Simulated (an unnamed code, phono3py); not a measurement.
# CaF2 (Fluorite): kappa at 300 K against mesh points along each axis, fitted and tested on a withheld row

System: CaF2 (Fluorite), 1 Ca and 2 F in the cell, space group Fm-3m. Cell as run: a = 3.847, b = 3.847, c = 3.847 Å, angles 60.0, 60.0, 60.0°, 3 atoms.

Method: DFT r2SCAN, scalar-relativistic, plane waves, PAW; PAW set soft_1 (unnamed code and phono3py 4.10.0). The last step of the mesh series (19 to 23) moves κ at 300 K by +1.5 %, while the coarsest mesh gives 76 % of the densest value. A measured thermal conductivity near room temperature is 9.76 W/m/K (arXiv:1611.05481); the calculated 11.7 W/m/K differs by +20 %. Four-phonon, defect and boundary scattering, which are left out, would lower the calculated value; thermal expansion is left out too.

Computed values, one withheld:

```csv
mesh points along each axis,kappa at 300 K (W/m/K)
5,8.95
7,10.31
11,10.89
13,11.16
19,?
23,11.73
```

**Question.** What kappa at 300 K should the row at mesh points along each axis = 19 hold? Fit a suitable law to the other rows.

**Law.** Long-wave acoustic modes are sampled better as the mesh grows, and once it is fine enough the error, of either sign, shrinks roughly as 1/N, with N the points along one axis; the coarsest meshes are left out. In symbols, κ = c0 + c1 (10/N), with kappa at 300 K in W/m/K.

**Fit.** Least squares on 3 rows: the means are 0.704367 for 10/N and 11.26 for the value; the sums about the means are Sxx = 0.118796 and Sxy = -0.20894. So c1 = Sxy/Sxx = -1.7588 and c0 = 11.26 − c1 × 0.704367 = 12.4988.

```csv
mesh points along each axis,10/N,computed,fit,computed − fit
11,0.90909,10.89,10.900,-0.010
13,0.76923,11.16,11.146,0.014
23,0.43478,11.73,11.734,-0.004
```

The intercept, 12.5 W/(m K), estimates κ on an infinitely fine mesh; it is a rough extrapolation, since κ also wobbles from mesh to mesh.

**Prediction.** At mesh points along each axis = 19, 10/N = 0.52632, so the law predicts 11.573 W/m/K. The computed value is 11.56 W/m/K, 0.013 below the prediction (0.1 % of it). The row lies between fitted rows, so this is an interpolation.

Measured cost of this study's runs, whether or not they are used above (phono3py, three-phonon scattering from given force constants, r2SCAN, CaF2, 3 atoms in the unit cell, supercell 6×6×6, third-order supercell 3×3×3), all on 8 threads of Arm Neoverse V2, shared host:

| dense mesh | runs | wall time |
| --- | --- | --- |
| 19×19×19 | 3 | 80 to 86 s each |
| 13×13×13 | 1 | 12 s |
| 23×23×23 | 1 | 6.4 min |

Each time is that of one step. Some steps read the files of earlier runs, which need not all be listed here.

[Logs are printed without paths, hosts, clocks, repeated set-up lines and the standing remarks that a program may print on its own settings, such as how far it seeks lower states.]

[Hosts, paths, dates, database ids (printed as entryN), source tags and the programs' standing remarks are cut or masked in the printed files.]

[A step with changed settings may run another functional than the one named; its input shows which.]
